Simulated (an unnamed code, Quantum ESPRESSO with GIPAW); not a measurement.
# Cs2NaYCl6: working out the 35Cl quadrupolar coupling

A plane-wave PAW calculation (PBEsol, the unnamed code) gives this electric field gradient, in 10²¹ V/m² and Cartesian axes, at one Cl site of Cs2NaYCl6 (atom 4; bound to YNaCs4; site symmetry 4mm):

```
     -1.8060        0.0000        0.0000
      0.0000       -1.8060        0.0000
      0.0000        0.0000        3.6120
```

35Cl has spin 3/2, Q = -0.08112 barn and |γ|/2π = 4.1765 MHz/T. The cell is the Fm-3m form of a database entry, atoms relaxed, static and at 0 K, with no spin-orbit coupling beside its heavy atoms. The PAW files were made for PBE.

**Task.** Find C_Q, η_Q and ν_Q, and the shift and width of the central transition under fast MAS at 9.4 T and 14.1 T.

1. The tensor is symmetric and traceless. Its eigenvalues, ordered by size, are V_xx = -1.8060, V_yy = -1.8060 and V_zz = 3.6120.

2. η_Q = (V_xx − V_yy)/V_zz = 0.000.

3. C_Q = eQV_zz/h. One unit of 10²¹ V/m² with one barn gives 24.18 MHz, so C_Q = 24.18 × −0.08112 × 3.6120 = -7.085 MHz. A spectrum shows its size, not its sign.

4. ν_Q = 3C_Q/[2I(2I−1)] = 3.542 MHz in size, and P_Q = |C_Q|√(1 + η²/3) = 7.085 MHz.

5. The resonances lie at ν0 = 39.26 and 58.89 MHz, so ν_Q/ν0 is 0.090 at most and second order holds. The centre of gravity moves by δ_Q = −(3/40)(P_Q/ν0)² F × 10⁶ ppm, with F = [I(I+1) − 3/4]/[I²(2I−1)²] = 0.3333: -814 ppm at 9.4 T and -362 ppm at 14.1 T.

6. Summing the second-order term over orientations gives a full width of 1744 ppm (68 kHz) and 775 ppm (46 kHz). In ppm both fall as 1/B²: (9.4/14.1)² = 0.444. The spinning rate must pass the static width for this shape to show cleanly.

Run time: 1.4 s on 4 threads of Arm Neoverse V2, shared host (unnamed code, SCF and fields at the nuclei, PBEsol, Cs2NaYCl6, 10 atoms, k-mesh 3×3×3, cutoff 420 eV).

[Banner, clock, file and message-heading lines were taken out of the pw.x and gipaw.x logs.]

[Logs are printed without paths, hosts, clocks, repeated set-up lines and the standing remarks that a program may print on its own settings, such as how far it seeks lower states.]

[Hosts, paths, dates, database ids (printed as entryN), source tags and the programs' standing remarks are cut or masked in the printed files.]

[This study's Quantum ESPRESSO runs used a patched development version (8.0dev).]
